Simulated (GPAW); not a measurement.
LiBr (P6_3mc), treated twice.

Symmetry: P6_3mc, No. 186, hexagonal system. The conventional cell has a = 4.140 Å, b = 4.140 Å, c = 6.693 Å, α = 90.00°, β = 90.00°, γ = 120.00°. Nearest to Li lie 4 Br at 2.52 to 2.54 Å. Br has 4 Li at 2.52 to 2.54 Å nearest. Farther neighbours and most contacts between anions are not listed.

```
Li Br
1.0
     4.13987    0.00000    0.00000
    -2.06994    3.58523    0.00000
     0.00000    0.00000    6.69329
Li Br
2 2
Direct
  0.66667 0.33333 0.87688
  0.33333 0.66667 0.37688
  0.66667 0.33333 0.49812
  0.33333 0.66667 0.99812
```

The cell and positions are those that the Materials Project relaxed with its own functionals (PBE, PBE+U or r2SCAN), kept fixed. This is not the form that LiBr usually takes at ambient conditions.

The first (GPAW, G0W0 on LDA, PAW, 3×3×2 mesh, 155 bands, screening to 78 eV, Godby-Needs plasmon pole) moved the gap on the mesh from 4.63 eV to 7.07 eV.

**Question.** What gap does the second give (GPAW, G0W0 on LDA, extrapolated in the cutoff, PAW, 3×3×2 mesh, screening to 130 eV, Godby-Needs plasmon pole)?

7.40 eV, that is +0.33 eV from the first. 

These stock PAW sets were not made for GW; the filled d or f shell of Br lies in the frozen core, which bears on start and correction.

In the G0W0, extrapolated in the cutoff run levels were corrected at 1 k point alone, so a gap called «on the mesh» is the least over those, and an edge elsewhere would be missed.

Measured cost of this study's runs, whether or not they are used above (GPAW, LDA, LiBr, 4 atoms, cutoff 600 eV), all on 4 MPI ranks of Arm Neoverse V2, shared host:

| run | k-mesh | bands | screening cutoff | frequencies | wall time |
| --- | --- | --- | --- | --- | --- |
| SCF | 6×6×4 | – | – | – | 5.8 s |
| states at fixed density | 3×3×2 | 344 | – | – | 61 s |
| G0W0 | 3×3×2 | 155 | 78 eV | plasmon pole | 16 s |
| G0W0 | 3×3×2 | – | 130 eV | plasmon pole | 77 s |

Each time is that of one step. Some steps read the files of earlier runs, which need not all be listed here.

[Paths, hosts, dates, memory and timing lines, banners, echoed tables and standing remarks are left out of the program output.]

[Logs are printed without paths, hosts, clocks, repeated set-up lines and the standing remarks that a program may print on its own settings, such as how far it seeks lower states.]

[Runs of the session that timed out or met a known fault of the program may be left out.]

[Hosts, paths, dates, database ids (printed as entryN), source tags and the programs' standing remarks are cut or masked in the printed files.]
